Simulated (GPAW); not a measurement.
# Optical response of Si2Mo

Aim: the dielectric function of Si2Mo, and the optical constants that follow from it. The cell comes from an older database entry, whose edges can differ from later determinations, mostly by under a per cent.

Program: GPAW 26.7.0. Level of theory: DFT, PBE, plane-wave PAW (GPAW data sets), scalar-relativistic, RPA, optical limit. Results are calculated unless marked as measured.

The database entry behind the starting cell is an old determination (1927), so it need not match the best structure at ambient conditions.

## Step 1: The structure

It takes space group I4/mmm (No. 139, tetragonal). Conventional cell: a = 3.200 Å, b = 3.200 Å, c = 7.861 Å, α = 90.00°, β = 90.00°, γ = 90.00°. Mo has 10 Si at 2.62 Å nearest. Si has 5 Si at 2.61 to 2.63 Å and 5 Mo at 2.62 Å nearest. Farther neighbours are not listed.

Structure file:

```
Mo Si
1.0
    -1.60000    1.60000    3.93050
     1.60000   -1.60000    3.93050
     1.60000    1.60000   -3.93050
Mo Si
1 2
Direct
  0.00000 0.00000 0.00000
  0.66700 0.66700 0.00000
  0.33300 0.33300 0.00000
```

## Step 2: Ground state

The self-consistent density comes first; it also tells whether there is a gap, which decides the occupations and the need for a Drude term.

This step: DFT, PBE, plane-wave PAW (GPAW data sets), scalar-relativistic, ground state (GPAW 26.7.0).

The input, gs.py:

```python
from ase import Atoms
from ase.dft.bandgap import bandgap
from gpaw import GPAW, PW, FermiDirac

atoms = Atoms(['Mo', 'Si', 'Si'],
              cell=[[-1.600000000000, 1.600000000000, 3.930500000000],
                    [1.600000000000, -1.600000000000, 3.930500000000],
                    [1.600000000000, 1.600000000000, -3.930500000000]],
              scaled_positions=[[0.000000000000, 0.000000000000, 0.000000000000],
                                [0.667000000000, 0.667000000000, 0.000000000000],
                                [0.333000000000, 0.333000000000, 0.000000000000]],
              pbc=[True, True, True])
atoms.calc = GPAW(mode=PW(400), xc='PBE', kpts={'size': (10, 10, 10), 'gamma': True},
                  occupations=FermiDirac(0.05), maxiter=150, txt='gs.txt')
print('energy (eV)', atoms.get_potential_energy())
print('Fermi level (eV)', atoms.calc.get_fermi_level())
print('valence electrons', atoms.calc.get_number_of_electrons())
print('gap (eV)', bandgap(atoms.calc, output=None)[0])
print('direct gap (eV)', bandgap(atoms.calc, direct=True, output=None)[0])
atoms.calc.write('gs.gpw')
```

Run with:

```sh
> OMP_NUM_THREADS=1 python gs.py
```

Numbers of over 12 decimals in the logs are rounded to 6 here.

What it wrote:

```text
__  _  _
 | _ |_)|_||  |
 |__||  | ||/\| - 26.7.0

Versions:
  Python: 3.12.14
  ASE:    3.29.0
  Numpy:  2.5.5
  Scipy:  1.18.1
  Libxc:  7.0.0

Input parameters:
  mode=PW(ecut=400.0),
  kpts=MonkhorstPack(size=(10, 10, 10), gamma=True),
  maxiter=150,
  occupations=Occupations(name='fermi-dirac', width=0.05, fixmagmom=False),
  xc=XC(name='PBE')

Diagonalizing LCAO Hamiltonian
Converting LCAO to pw mode

       Si

       Si

       Mo

Atoms  # Å, Bohr magnetons
|   | symbol |         x |         y |        z |    initial magnetic moments |
| 0 |     Mo |  0.000000 |  0.000000 | 0.000000 | ( 0.0000,  0.0000,  0.0000) |
| 1 |     Si | -0.000000 |  0.000000 | 5.243287 | ( 0.0000,  0.0000,  0.0000) |
| 2 |     Si |  0.000000 | -0.000000 | 2.617713 | ( 0.0000,  0.0000,  0.0000) |

Unit cell  # Å
| periodic |         x |         y |         z |  lengths |     angles |
|      yes | -1.600000 |  1.600000 |  3.930500 | 4.535287 | 138.683989 |
|      yes |  1.600000 | -1.600000 |  3.930500 | 4.535287 | 138.683989 |
|      yes |  1.600000 |  1.600000 | -3.930500 | 4.535287 |  59.857036 |

Number of symmetries: 16
Symmetry operations  # r_c * U_cc + t_c -> r_c
|    | kind |            matrix            |
|  0 |  σ   |  1, 1, 1,  0, 0,-1,  0,-1, 0 |
|  1 |  C4  |  1, 1, 1,  0, 0,-1, -1, 0, 0 |
|  2 |  E   |  1, 0, 0,  0, 1, 0,  0, 0, 1 |
|  3 |  σ   |  1, 0, 0,  0, 1, 0, -1,-1,-1 |
|  4 |  σ   |  0, 1, 0,  1, 0, 0,  0, 0, 1 |
|  5 |  C2  |  0, 1, 0,  1, 0, 0, -1,-1,-1 |
|  6 |  C2  |  0, 0, 1, -1,-1,-1,  1, 0, 0 |
|  7 |  S4  |  0, 0, 1, -1,-1,-1,  0, 1, 0 |
|  8 |  C4  |  0, 0,-1,  1, 1, 1,  0,-1, 0 |
|  9 |  σ   |  0, 0,-1,  1, 1, 1, -1, 0, 0 |
| 10 |  σ   |  0,-1, 0, -1, 0, 0,  1, 1, 1 |
| 11 |  C2  |  0,-1, 0, -1, 0, 0,  0, 0,-1 |
| 12 |  C2  | -1, 0, 0,  0,-1, 0,  1, 1, 1 |
| 13 |  i   | -1, 0, 0,  0,-1, 0,  0, 0,-1 |
| 14 |  S4  | -1,-1,-1,  0, 0, 1,  1, 0, 0 |
| 15 |  C2  | -1,-1,-1,  0, 0, 1,  0, 1, 0 |

BZ-sampling:
  Number of BZ points: 1000
  Number of IBZ points: 102

  Monkhorst-Pack size: [10, 10, 10]
  Monkhorst-Pack shift: [0.05, 0.05, 0.05]

K-points  # in reciprocal-cell coordinates
|     |                                coordinates |     weight |
|   0 | (  0.00000000,   0.00000000,   0.00000000) | 0.00100000 |
|   1 | (  0.10000000,  -0.10000000,   0.00000000) | 0.00400000 |
|   2 | (  0.10000000,  -0.10000000,   0.10000000) | 0.00400000 |
|   3 | (  0.10000000,   0.00000000,   0.00000000) | 0.00800000 |
|   4 | (  0.10000000,   0.10000000,  -0.10000000) | 0.00200000 |
|   5 | (  0.20000000,  -0.20000000,   0.00000000) | 0.00400000 |
|   6 | (  0.20000000,  -0.20000000,   0.10000000) | 0.00800000 |
|   7 | (  0.20000000,  -0.20000000,   0.20000000) | 0.00400000 |
|   8 | (  0.20000000,  -0.10000000,   0.00000000) | 0.01600000 |
|   9 | (  0.20000000,  -0.10000000,   0.10000000) | 0.00800000 |
| ... |                                            |            |
| 101 | (  0.50000000,   0.50000000,   0.50000000) | 0.00100000 |

Plane wave coefficients: 761
Cutoff: 400.0 eV

Spin-components: 1 (collinear spins)
Bands:           18
Projectors:      16
Spin-degeneracy: 2
Datatype:        complex128

Parallelization:
  kpt:    1
  domain: 1
  band:   1

Density:
  Valence electrons: 22.0
  Components: 1
  Grid points: [21 21 21]
  Charge: 0.0  # |e|

Potential:
  Grid points: [21 21 21]

species:
  Mo:
    name:    Molybdenum
    id:
    Z:       42.0
    valence: 14
    core:    28
    charge:  0.0  # [|e|]
    compensation charges:
      type: gauss
      rc: 0.38  # [Å]
      lmax: 2
    cutoffs:
      filter: 2.16  # [Å]
      core: 1.42  # [Å]
    projectors
    | kind |    occ | energy [eV] | rcut [Å] |
    |   4s |  2.000 |     -64.307 |    1.238 |
    |   5s |  1.000 |      -4.084 |    1.238 |
    |   4p |  6.000 |     -38.491 |    1.296 |
    |   5p |  0.000 |      -1.044 |    1.296 |
    |   4d |  5.000 |      -3.754 |    1.296 |
    |    d |        |      23.458 |    1.296 |

    Using partial waves for Mo as LCAO basis

  Si:
    name:    Silicon
    id:
    Z:       14.0
    valence: 4
    core:    10
    charge:  0.0  # [|e|]
    compensation charges:
      type: gauss
      rc: 0.33  # [Å]
      lmax: 2
    cutoffs:
      filter: 1.86  # [Å]
      core: 2.06  # [Å]
    projectors
    | kind |    occ | energy [eV] | rcut [Å] |
    |   3s |  2.000 |     -10.812 |    1.058 |
    |   3p |  2.000 |      -4.081 |    1.058 |
    |    s |        |      16.399 |    1.058 |
    |    p |        |      23.130 |    1.058 |
    |    d |        |       0.000 |    1.058 |

    Using partial waves for Si as LCAO basis

Reference energy: -125906.761132  # eV

eigensolver:
  PPCG
  Converge bands: occupied
  niter=2

density mixing:
  MSR1-Mixer
  Pratt-step length: 0.05
  Maximum mixing coefficient: 0.75
  Old densities: 10
  SVD Regularization: 0.005
  Good broyden scale: 1.0
  Trust region scale: 1.0
  Backstep threshold: 4.0
  History deletion threshold: 6.0
  Fourier metric: weight=20.0, sigma=0.015

occupation numbers:
  Fermi-Dirac:
    width: 0.0500  # eV

poisson solver:
  ecut: 3200.0  # eV

xc functional:
  name: PBE with 2 nearest neighbor stencil

convergence criteria:
- Maximum [total energy] change in last 3 cyles: 0.0005 eV / valence electron
- Maximum integral of absolute [dens]ity change: 0.0001 electrons / valence electron
- Maximum integral of absolute [eigenst]ate change: 4e-08 eV^2 / valence electron
maximum number of iterations: 150

SCF iterations
|iter     |      energy | eigst |  dens |
|iter:   1||  -24.581059 | +0.51 |       |
|iter:   2||  -24.221803 | -1.56 | -0.98 |
|iter:   3||  -23.494514 | -0.98 | -1.04 |
|iter:   4||  -23.484998 | -2.54 | -1.51 |
|iter:   5||  -23.484170c| -2.79 | -1.75 |
|iter:   6||  -23.484290c| -3.95 | -2.37 |
|iter:   7||  -23.484350c| -5.46 | -3.04 |
|iter:   8||  -23.484349c| -6.93 | -3.96 |
|iter:   9||  -23.484349c| -8.34c| -4.50c|

Converged in 9 steps
SCF loop duration: 39.830 s (4.426 s/step)
Energy contributions relative to reference atoms: (reference = -125906.761132)

Energy contributions:
  Kinetic:           1.196713
  Coulomb:          -1.790076
  Zero:             -0.273118
  External:          0.000000
  Xc:              -22.616220
  Entropy:          -0.003295
  Spinorbit:         0.000000
  ----------------------------
  Free energy:     -23.485997
  Extrapolated:    -23.484349

dipole moment: (-12.902702, -12.902702, 2.405329)  # |e|*Ang

Fermi level: 12.099
Eigenvalues  # (at kpt = [0.000, 0.000, 0.000])
| band index |      eig [eV] | occ [0-2] |
|          0 |       -48.666 |     2.000 |
|        ... |               |           |
|          2 |       -22.765 |     2.000 |
|          3 |       -22.765 |     2.000 |
|          4 |        -1.334 |     2.000 |
|          5 |         5.815 |     2.000 |
|          6 |         8.644 |     2.000 |
|          7 |         9.133 |     2.000 |
|          8 |         9.482 |     2.000 |
|          9 |         9.482 |     2.000 |
|         10 |        12.538 |     0.000 |
|         11 |        15.204 |     0.000 |
|         12 |        15.761 |     0.000 |
|         13 |        15.761 |     0.000 |
|         14 |        16.152 |     0.000 |
|         15 |        17.115 |     0.000 |
|         16 |        17.115 |     0.000 |
|         17 |        22.694 |     0.000 |

No gap
No difference between direct/indirect transitions

--- standard output ---
energy (eV) -23.484349
Fermi level (eV) 12.098646
valence electrons 22.0
gap (eV) 0.0
direct gap (eV) 0.0
```

It took 44 s on 1 thread of Arm Neoverse V1, shared host; peak memory 0.17 GiB.

This step gave:

| Item | Value |
| --- | --- |
| energy | -23.48 eV |
| Fermi energy | 12.10 eV |
| electrons | 22 |

There are states at the Fermi level within the smearing, so the occupations stay smeared and the carriers get a Drude term.

## Step 3: Coarser mesh, 12×12×12

The spectrum is a sum over the zone, so the mesh is the first thing to converge.

This step: DFT, PBE, plane-wave PAW (GPAW data sets), scalar-relativistic, bands at fixed density (GPAW 26.7.0).

The input, nscf.py:

```python
from ase.dft.bandgap import bandgap
from gpaw import GPAW, FermiDirac

calc = GPAW('gs.gpw').fixed_density(kpts={'size': (12, 12, 12), 'gamma': True}, nbands=39, convergence={'bands': 33},
                                    occupations=FermiDirac(0.05), txt='nscf.txt')
print('gap (eV)', bandgap(calc, output=None)[0])
print('direct gap (eV)', bandgap(calc, direct=True, output=None)[0])
print('top band over the Fermi level (eV)', min(calc.get_eigenvalues(kpt=k)[32] for k in range(len(calc.get_ibz_k_points()))) - calc.get_fermi_level())
calc.write('full.gpw', mode='all')
```

Run with:

```sh
> OMP_NUM_THREADS=1 python nscf.py
```

What it wrote:

```text
Diagonalizing LCAO Hamiltonian
Converting LCAO to pw mode
convergence criteria:
- Maximum integral of absolute [eigenst]ate change: 4e-08 eV^2 / valence electron
maximum number of iterations: 150

SCF iterations
|iter     |      energy | eigst |  dens |
|iter:   1||             | +3.04 |       |
|iter:   2||             | +1.44 |       |
|iter:   3||             | +0.53 |       |
|iter:   4||             | -0.28 |       |
|iter:   5||             | -0.89 |       |
|iter:   6||             | -1.53 |       |
|iter:   7||             | -2.08 |       |
|iter:   8||             | -2.64 |       |
|iter:   9||             | -3.19 |       |
|iter:  10||             | -3.75 |       |
|iter:  11||             | -4.29 |       |
|iter:  12||             | -4.80 |       |
|iter:  13||             | -5.32 |       |
|iter:  14||             | -5.82 |       |
|iter:  15||             | -6.34 |       |
|iter:  16||             | -6.84 |       |
|iter:  17||             | -7.34 |       |
|iter:  18||             | -7.73c|       |
SCF steps: 18
  __  _  _
 | _ |_)|_||  |
 |__||  | ||/\| - 26.7.0

Versions:
  Python: 3.12.14
  ASE:    3.29.0
  Numpy:  2.5.5
  Scipy:  1.18.1
  Libxc:  7.0.0

Input parameters:
  mode=PW(ecut=400.0),
  convergence={'bands': 33},
  gpts=array([21, 21, 21]),
  kpts=MonkhorstPack(size=(12, 12, 12), gamma=True),
  maxiter=150,
  nbands=39,
  occupations=Occupations(name='fermi-dirac', width=0.05, fixmagmom=False),
  parallel={},
  xc=XC(name='PBE')

--- standard output ---
gap (eV) 0.0
direct gap (eV) 0.0
top band over the Fermi level (eV) 25.254403
```

Wall time 3.7 min (1 thread); peak memory 0.25 GiB.

## Step 4: Dielectric function on the coarser mesh, 12×12×12

Transitions between filled and empty bands, summed over the zone, give the optical response, so mesh, band count and broadening shape it.

This step: DFT, PBE, plane-wave PAW (GPAW data sets), scalar-relativistic, RPA, optical limit (GPAW 26.7.0).

The input, df.py:

```python
from gpaw.response.df import DielectricFunction

df = DielectricFunction('full.gpw', frequencies={'type': 'nonlinear', 'domega0': 0.03, 'omega2': 8},
                        ecut=80,
                        eta=0.1,
                        nbands=33,
                        rate=0.03,
                        txt='df.txt')
for direction in ['x']:
    df.get_dielectric_function(xc='RPA', direction=direction, filename=f'df_{direction}.csv')
```

Run with:

```sh
> OMP_NUM_THREADS=1 python df.py
```

What it wrote:

```text
Using integrator: PointIntegrator
NonLinearFrequencyDescriptor(from 0.000 to 91.912 eV, 533 points)
Nonperiodic BCs:  [False False False]
Using integrator: PointIntegrator
NonLinearFrequencyDescriptor(from 0.000 to 91.912 eV, 533 points)
Nonperiodic BCs:  [False False False]
Using integrator: PointIntegrator

Calculating chi0 body with:
    Ground state adapter containing:
    Number of spins: 1
    Number of kpoints: 1728
    Number of irreducible kpoints: 163
    Number of completely occupied states: 8
    Number of partially occupied states: 13

    Linear response parametrization:
    q_c: [0.0, 0.0, 0.0]
    Number of frequency points: 533
    Planewave cutoff: 80.0
    Number of bands: 33
    Number of planewaves: 77
    Broadening (eta): 0.1

Integrating chi0 body.

Symmetries of q_c:
    Direct symmetries (Uq -> q): 16
    Indirect symmetries (TUq -> q): 0
In total 16 allowed symmetries.

163 groups of equivalent kpoints. 90.567130% reduction.

Integral kind: spectral function

Calculating chi0 optical extensions with:
    Ground state adapter containing:
    Number of spins: 1
    Number of kpoints: 1728
    Number of irreducible kpoints: 163
    Number of completely occupied states: 8
    Number of partially occupied states: 13

    Linear response parametrization:
    Number of frequency points: 533
    Planewave cutoff: 80.0
    Number of bands: 33
    Number of planewaves: 77
    Broadening (eta): 0.1
Integrating chi0 head and wings.

Symmetries of q_c:
    Direct symmetries (Uq -> q): 16
    Indirect symmetries (TUq -> q): 0
In total 16 allowed symmetries.

163 groups of equivalent kpoints. 90.567130% reduction.

Integral kind: spectral function wings

Calculating drude chi0 with:
    Number of frequency points:533
    Plasma frequency decay rate: 0.03 eV

    Ground state adapter containing:
    Number of spins: 1
    Number of kpoints: 1728
    Number of irreducible kpoints: 163
    Number of completely occupied states: 8
    Number of partially occupied states: 13

Symmetries of q_c:
    Direct symmetries (Uq -> q): 16
    Indirect symmetries (TUq -> q): 0
In total 16 allowed symmetries.

163 groups of equivalent kpoints. 90.567130% reduction.

Integral kind: intraband
Plasma frequency:
[[1.98-0.j 0.  +0.j 0.  +0.j]
 [0.  +0.j 1.98-0.j 0.  -0.j]
 [0.  +0.j 0.  +0.j 2.34+0.j]]
```

Wall time 37 s (1 thread); peak memory 0.37 GiB.

Numbers from this step:

| Quantity | Value |
| --- | --- |
| centre of weight of the strongest loss peak in the window | 21.16 eV |

(Continued in part 2 of 2.)

[Machine, clock and banner lines and Python warnings are left out of the logs.]

[Logs are printed without paths, hosts, clocks, repeated set-up lines and the standing remarks that a program may print on its own settings, such as how far it seeks lower states.]

[Hosts, paths, dates, database ids (printed as entryN), source tags and the programs' standing remarks are cut or masked in the printed files.]
